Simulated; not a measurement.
# Angle-resolved view of monolayer PbBiIO2

Wanted: the bands by layer, the work function or ionisation potential, and valence spectra of monolayer PbBiIO2. Spin–orbit coupling is left out of the bands unless a step names it.

Program: an electronic-structure code. Level of theory: DFT, LDA, plane-wave PAW, default files, scalar-relativistic. Results are calculated unless marked as measured.

### Step 1. Set-up

Symmetry: I4mm, No. 107, tetragonal system. Conventional cell: a = 4.073 Å, b = 4.073 Å, c = 13.883 Å, α = 90.00°, β = 90.00°, γ = 90.00°. Bi has 4 O at 2.31 Å and 4 I at 3.63 Å nearest. Nearest to Pb lie 4 O at 2.44 Å and 4 I at 3.69 Å. I has 4 Bi at 3.63 Å and 4 Pb at 3.69 Å nearest. Nearest to O lie 2 Bi at 2.31 Å and 2 Pb at 2.44 Å. Farther neighbours and most contacts between anions are not listed.

Structure file:

```cif
data_structure
_symmetry_space_group_name_H-M 'I4mm'
_symmetry_Int_Tables_number 107
_cell_length_a 4.0735
_cell_length_b 4.0735
_cell_length_c 13.8833
_cell_angle_alpha 90.000
_cell_angle_beta 90.000
_cell_angle_gamma 90.000
_cell_volume 230.37
loop_
_atom_site_label
_atom_site_type_symbol
_atom_site_symmetry_multiplicity
_atom_site_Wyckoff_symbol
_atom_site_fract_x
_atom_site_fract_y
_atom_site_fract_z
_atom_site_occupancy
Bi1 Bi 2 a 0.00000 0.00000 0.33422 1
Pb1 Pb 2 a 0.50000 0.50000 0.15957 1
I1 I 2 a 0.50000 0.50000 0.49335 1
O1 O 4 b 0.50000 0.00000 0.25643 1
```

### Step 2. The crystal that the slab is cut from

The crystal itself, as given and without relaxation, is the reference for what the surface changes.

File input.yaml:

```yaml
crystal:
  lattice:
    - [-2.036731, 2.036731, 6.94164]
    - [2.036731, -2.036731, 6.94164]
    - [2.036731, 2.036731, -6.94164]
  atoms:
    - { symbol: Bi, position: [0.334222, 0.334222, 0.0] }
    - { symbol: Pb, position: [0.659568, 0.659568, 0.0] }
    - { symbol: I, position: [0.993347, 0.993347, 0.0] }
    - { symbol: O, position: [0.256431, 0.756431, 0.5] }
    - { symbol: O, position: [0.756431, 0.256431, 0.5] }
kpoints:
  mp_grid: { grid: [10, 10, 10] }
scf:
  occupations: { method: fermi_dirac, width: 0.02 }
  n_extra_bands: 12
hamiltonian:
  xc: lda
  pseudopotentials: { kind: paw }
output:
  forces: true
  stress: true
  efg: { contact_densities: true }
  dos:
    projected: true
    de: 0.05
    e_range: [-30, 12]
    nscf_kmesh: { grid: [14, 14, 14] }
```

On the command line:

```console
dft run input.yaml --threads 2 --pin off --max-ram 4096MiB --backend cpu --events-out ev --progress --plain --runs-dir out
```

Numbers of over 12 decimals in the logs are rounded to 6 here.

The log of the run:

```text
basis.fft_grid_basis auto: the FFT boxes are laid along the combinations [[1, 0, 1], [0, 1, 1], [0, 0, 1]] of the cell's own vectors, 4.073, 4.073 and 7.516 Å long. The dense box has 30×30×54 points. Along the cell's own vectors, as sized, it would have 54×54×54, 3.24 times as many. Of the 8 symmetry operations that the crystal satisfies within crystal.symmetry.tolerance (time reversal apart; of a slab, those that ke [...]
scf.n_extra_bands = 12 over 29 filled bands (N_el = 58.0): the run solves 41 bands
I, Pb, Bi: output.efg is read without spin–orbit coupling, which moves field gradients at and beside such atoms by some per cent and up to a factor of two; PAW files take it under magnetization.noncollinear and magnetization.spin_orbit
Engine: dft, aarch64-unknown-linux-gnu
Pseudopotentials: kind: paw
Pseudopotential: Bi, paw, valence charge 15, recommended cutoff 420 eV (normal), Bi.paw
Pseudopotential: Pb, paw, valence charge 14, recommended cutoff 420 eV (normal), Pb.paw
Pseudopotential: I, paw, valence charge 17, recommended cutoff 420 eV (normal), I.paw
Pseudopotential: O, paw, valence charge 6, recommended cutoff 420 eV (normal), O.paw
Functional definition: SPW92
  exchange = slater_x
  correlation = pw_c
Crystal: 5 atoms, lattice volume = 115.183 Å³
Basis set: ecut = 420 eV, 2251 PW (Γ), FFT grids on a1+a3, a2+a3, a3
Bands: 41, of which v1, the nominal top of the filled ones, is band 29 counted from 1 (28 counted from 0)
Symmetry: 8 space group operations
Space group: I4mm (ITA 107), of the structure as read, at distance tolerance 4.9e-5 Å
k-points: 102 of 1000 (time reversal used)
Non-local potential: Bi, projectors of the file, l = 0: 2, l = 1: 2, l = 2: 2, l = 3: 2
Non-local potential: Pb, projectors of the file, l = 0: 2, l = 1: 2, l = 2: 2, l = 3: 2
Non-local potential: I, projectors of the file, l = 0: 2, l = 1: 2, l = 2: 2, l = 3: 2
Non-local potential: O, projectors of the file, l = 0: 2, l = 1: 2, l = 2: 1
PAW form: soft (Blöchl's): semilocal exchange-correlation on the pseudo side does not see the compensation charge
PAW frozen core: Bi, regenerated for the run's functional, and the local potential with it (the file was generated under x = pbe(κ = 0.804, μ = 0.219515), c = pbe(β = 0.066725))
PAW frozen core: Pb, regenerated for the run's functional, and the local potential with it (the file was generated under x = pbe(κ = 0.804, μ = 0.219515), c = pbe(β = 0.066725))
PAW frozen core: I, regenerated for the run's functional, and the local potential with it (the file was generated under x = pbe(κ = 0.804, μ = 0.219515), c = pbe(β = 0.066725))
PAW frozen core: O, regenerated for the run's functional, and the local potential with it (the file was generated under x = pbe(κ = 0.804, μ = 0.219515), c = pbe(β = 0.066725))
PAW one-centre angular grid: Bi, 590 points (default); XC on 64 Gauss nodes
PAW one-centre angular grid: Pb, 590 points (default); XC on 64 Gauss nodes
PAW one-centre angular grid: I, 590 points (default); XC on 64 Gauss nodes
PAW one-centre angular grid: O, 110 points (default); XC on 64 Gauss nodes
Initial density: superposition of atomic densities (neutral atoms: chi_scale 0, normalization atom), corrected by the library's trained network
Initial wavefunctions: pseudopotential atomic-orbital guess
Functional: x = slater, c = lda
SCF iter   1: F=—  HF=-32154.993170 eV  |F-HF|=—  |Δ(HF+E_count)|=         —  Δρ=1.25e-2  dr2=1.74e-1  ethr=1.77e-3  ⟨swp⟩=7.9  Hψ=21753  notcnv=0  defer=112
preconditioner: auto → Resta (q_TF=auto, 2.433 Å⁻¹)  ε∞=2.7  [insulator: Δε(μ)=1.560 eV  Ē_g=18.231 eV  σ=0.020 eV  W_gap=1.00  n_scr=32 (ndim 8)  ℏωp=24.0 eV  f_vac=0.011  D(μ)=0.00/eV (n_scr^D=0)  ε∞_Penn≈2.7]
SCF iter   2: F=—  HF=-32154.966984 eV  |F-HF|=—  |Δ(HF+E_count)|=   2.62e-2  Δρ=7.62e-3  dr2=7.05e-2  ethr=3.00e-4  ⟨swp⟩=2.9  Hψ=7888  notcnv=0  defer=514
SCF iter   3: F=—  HF=-32154.954288 eV  |F-HF|=—  |Δ(HF+E_count)|=   1.27e-2  Δρ=1.98e-3  dr2=3.89e-3  ethr=1.22e-4  ⟨swp⟩=2.2  Hψ=5226  notcnv=0  defer=514
SCF iter   4: F=—  HF=-32154.953188 eV  |F-HF|=—  |Δ(HF+E_count)|=   1.10e-3  Δρ=4.79e-4  dr2=2.24e-4  ethr=6.70e-6  ⟨swp⟩=2.4  Hψ=6741  notcnv=0  defer=514
SCF iter   5: F=—  HF=-32154.953153 eV  |F-HF|=—  |Δ(HF+E_count)|=   3.58e-5  Δρ=7.85e-5  dr2=6.81e-6  ethr=3.86e-7  ⟨swp⟩=2.2  Hψ=4625  notcnv=0  defer=514
SCF iter   6: F=—  HF=-32154.953153 eV  |F-HF|=—  |Δ(HF+E_count)|=   1.21e-7  Δρ=2.18e-5  dr2=4.62e-7  ethr=1.17e-8  ⟨swp⟩=2.5  Hψ=5914  notcnv=0  defer=514
SCF iter   7: F=-32154.953153 eV  HF=-32154.953153 eV  |F-HF|=3.04e-9  |Δ(HF+E_count)|=   1.41e-7  Δρ=3.29e-6  dr2=1.57e-8  ethr=1.72e-10  ⟨swp⟩=13.3  Hψ=24587  notcnv=0
SCF 1 converged in 7 iterations: F = -32154.953153 eV  dr2 = 1.57e-8
  greatest PAW one-centre occupation: 1.000 electrons in one spin orbital (limit 2), on the I atom at site 2 (counted from 0), in its partial waves of l = 2
NSCF: frozen V_eff on 244 k-points
SCF converged after 7 iterations
Free energy (F): -32154.953153 eV
Harris-Foulkes:  -32154.953153 eV  (|F-HF|=3.04e-9)
Internal energy: -32154.953153 eV  (E = F + TS)
E sigma→0 (E₀):  -32154.953153 eV
Fermi energy:    8.473848 eV
--- Per-component energies (eV) ---
  E_band       = -525.013855
  E_kinetic    = 1123.342224
  E_local      = -5204.654633  (includes V_loc(G=0)·N_el)
  E_nonlocal   = 936.215449
  E_hartree    = 2164.293944
  E_xc         = -641.632105
  E_vxc        = -592.666202  (∫ρ·V_xc dr)
  E_paw        = -25407.293743  (= ΣΔE_a)
  E_vpaw       = -1115.849360  (= ΣTr[D̂ρ^β])
  E_aug_tail   = 0.004662  (compensation charges beyond the density's cutoff)
  E_ewald      = -5126.121410
  E_core_change = 0.892460  (= ΣΔE_core)
  E_smearing   = -0.000000  (= −TS)
  E_closure    = 0.000000  (closes the sum)
  Σ components = -32154.953153   (vs F -32154.953153, Δ=0.00e0)
--- Forces (eV/Å), atoms counted from 1 ---
  atom   1  Bi     0.00000000    -0.00000000    -0.63353147
  atom   2  Pb     0.00000000     0.00000000     0.63774268
  atom   3  I     -0.00000000     0.00000000    -0.09278333
  atom   4  O     -0.00000000     0.00000000     0.04429818
  atom   5  O      0.00000000    -0.00000000     0.04429818
  max |Σ_I F_I| component: 2.42e-5 eV/Å
--- Stress (GPa, compression-positive) ---
       -5.937428       0.000000      -0.000000
        0.000000      -5.937428       0.000000
       -0.000000       0.000000      -4.800484
  P = ⅓ Tr σ = -5.5584 GPa (-55.584 kbar)
--- PAW observables at the nuclei: V_zz in 10²¹ V/m², potentials from the cell's mean, atoms counted from 1 ---
  atom   1  Bi V_zz =    -9.917081   η = 0.0000   by run symmetry: allowed
            electrostatic potential = -17828.638466 V   contact ρ = 17837826.115638 e/Å³
  atom   2  Pb V_zz =   -13.071030   η = 0.0000   by run symmetry: allowed
            electrostatic potential = -17478.816815 V   contact ρ = 16469287.191242 e/Å³
  atom   3  I  V_zz =    +7.440178   η = 0.0000   by run symmetry: allowed
            electrostatic potential = -8891.286295 V   contact ρ = 1597657.839375 e/Å³
  atom   4  O  V_zz =    +4.546185   η = 0.5541   by run symmetry: allowed
            electrostatic potential = -625.469811 V   contact ρ = 2127.548340 e/Å³
  atom   5  O  V_zz =    +4.546185   η = 0.5541   by run symmetry: allowed
            electrostatic potential = -625.469811 V   contact ρ = 2127.548340 e/Å³
--- Band table (eV; the first three rows and the last of 102) ---
  k-point 0: bands = [... 25 lower, 6.1006, 7.1160, 7.1280, 7.1280, 9.2759, 11.9758, 12.6631, 12.6631, ... 8 higher]
  k-point 1: bands = [... 25 lower, 6.2927, 6.8409, 6.9886, 7.3068, 9.8961, 11.7636, 12.1290, 12.6652, ... 8 higher]
  k-point 2: bands = [... 25 lower, 6.4553, 6.6582, 6.9907, 7.3653, 10.1949, 11.5242, 11.8860, 12.3407, ... 8 higher]
  k-point 101: bands = [... 25 lower, 6.2922, 7.2017, 7.2632, 7.2632, 9.3559, 11.4157, 11.8175, 11.8175, ... 8 higher]
```

It took 81 s on 2 threads of Arm Neoverse V2, shared host; peak memory 0.8 GiB.

The column dr2 measures how far the density is from self-consistency, as an energy; F and HF (Harris–Foulkes) agree once it is small.

This step gave:

* free energy: -32154.9532 eV
* Fermi energy: 8.474 eV
* symmetry operations: 8
* pressure: -5.558 GPa
* gap on the k-mesh: 1.671 eV
* zero of energy: valence-band maximum
* share of occupied states in no projected shell: 0.0036 of the occupied states in the window

The DOS has structure finer than the step of the table below, so its rows give means over 2 eV, whole bins alone (the curve runs from -23.7 to 10.2 eV). Peaks (eV: height): total -22.1: 60.5, -16.7: 7.50, -15.2: 42.0, -1.3: 8.68; O 2p -4.3: 3.19, -3.5: 2.85, -1.3: 4.76, -0.8: 3.25; I 5p -1.3: 2.82, -0.8: 3.93, -0.1: 2.95; I 5s -11.3: 4.19; Pb 6s -6.9: 2.06, -0.2: 0.558.

DOS against E, zero at the valence-band maximum; means over each step; 7 of 11 lines; values in states/eV/cell:

```csv
E (eV),total,O 2p,I 5p,I 5s,Pb 6s,Bi 6s,Bi 6p
-22,5.00,0.00978,4.1e-4,1.1e-4,2.8e-4,2.5e-4,0.00146
-20,0,0,0,0,0,0,0
-18,0.747,0.00348,9.0e-4,2.9e-4,0.0184,0.0609,0.0452
-16,5.01,0.0192,0.00107,8.7e-4,0.00863,0.0119,0.0715
-14,1.24,0.00499,3.0e-4,3.3e-4,7.9e-4,0.00539,0.0128
-12,0.968,0.00262,0.00302,0.886,0.00488,0.0151,0.0234
-10,0.960,0.147,0.0106,0.0498,0.0227,0.662,0.00646
-8,0.319,0.0785,0.00369,0.00538,0.174,0.0454,0.00159
-6,0.752,0.130,0.0261,0.00734,0.509,0.0253,0.00164
-4,2.11,1.26,0.163,0.00965,0.00525,0.0118,0.468
-2,4.46,2.47,1.16,0.00901,0.0646,0.0547,0.265
0,2.43,0.806,1.30,0.00155,0.144,0.0612,0.0328
2,0.672,0.0462,0.0444,0.00516,0.00715,0.00173,0.361
4,2.75,0.435,0.116,0.0198,0.0167,0.0336,1.02
6,2.77,0.423,0.144,0.00389,0.0192,0.00590,0.562
8,1.38,0.0184,0.00782,1.4e-4,0.00133,4.4e-4,0.0157
```

Maxima picked by a test of local sharpness, so broad peaks and shoulders can be missing; peaks within 0.45 eV of a curve's cut are left out. Valence peaks, by row:

```csv
photon energy (eV),binding energy (eV),height (% of the maximum within 13 eV),main shell,its share (%)
60,22.13,387.6,Bi 5d,99.26
60,15.18,386.6,Pb 5d,97.37
60,9.476,10.81,O 2p,48.76
60,6.876,13.15,O 2p,73.41
60,4.226,52.2,O 2p,91.03
60,3.526,52.32,O 2p,91.71
60,2.226,71.07,O 2p,93.53
60,1.326,100,O 2p,94.03
60,0.9263,75.46,O 2p,91.69
60,0.1763,40.08,O 2p,89.33
1487,22.13,669.2,Bi 5d,99.18
1487,15.18,733.9,Pb 5d,96.99
1487,11.28,69.73,I 5s,76.1
1487,9.426,33.29,Bi 6s,54.24
1487,6.826,29.69,Pb 6s,65.96
1487,4.226,26.09,Bi 6p,33.88
1487,3.526,24.78,I 5p,29.49
1487,2.526,39.7,I 5p,54.21
1487,1.326,78.49,I 5p,74.71
1487,0.8763,100,I 5p,83.63
1487,0.1763,77.51,I 5p,80.74
9252,22.13,429.3,Bi 5d,99.29
9252,15.18,449.4,Pb 5d,97.51
9252,11.28,100,I 5s,85.81
9252,9.426,55.28,Bi 6s,76.32
9252,6.826,53.16,Pb 6s,85.13
9252,4.226,33.01,Bi 6p,53.36
9252,3.526,28.22,Bi 6p,49.65
9252,2.526,40.9,I 5p,41.6
9252,1.326,71.21,I 5p,65.11
9252,0.8763,88.42,I 5p,74.79
9252,0.1763,75.6,I 5p,65.45
```

Recipe: projected DOS times atomic cross section and asymmetry factor (linear light, 30° from the polarisation), occupied states only, Fermi edge at 300 K, a Lorentzian width of 0.1 eV growing by 0.05 eV per eV of binding energy, and a resolution of 0.15 eV. Curves are cut 10 eV under the photon energy, above any shell that the free atom's threshold puts out of reach, or at the lower edge of the window: 23.7 eV at 60 eV, 23.7 eV at 1486.7 eV and 23.7 eV at 9251.7 eV. Matrix elements of the solid and inelastic losses aren't modelled, nor non-dipole terms, which matter above 3 keV.

Share of each shell in the spectrum's area (%), by photon energy:

```csv
shell,60 eV,1486.7 eV,9251.7 eV
Bi 6s,0.0,1.4,4.6
Bi 6p,0.2,0.8,2.3
Bi 5d,43.4,43.5,39.7
Pb 6s,0.0,1.2,4.0
Pb 5d,36.3,39.9,34.9
I 5s,0.3,2.5,5.8
I 5p,0.4,5.1,5.7
O 2s,3.1,4.6,1.8
O 2p,16.1,0.5,0.0
```

(Part 1 of 4 ends here.)

[Logs are printed without paths, hosts, clocks, repeated set-up lines and the standing remarks that a program may print on its own settings, such as how far it seeks lower states.]

[Hosts, paths, dates, database ids (printed as entryN), source tags and the programs' standing remarks are cut or masked in the printed files.]

[Maps of the electrostatic potential energy from the program leave out the sawtooth potential of an applied field or a dipole correction, so their vacuum need not be flat; work functions include it.]
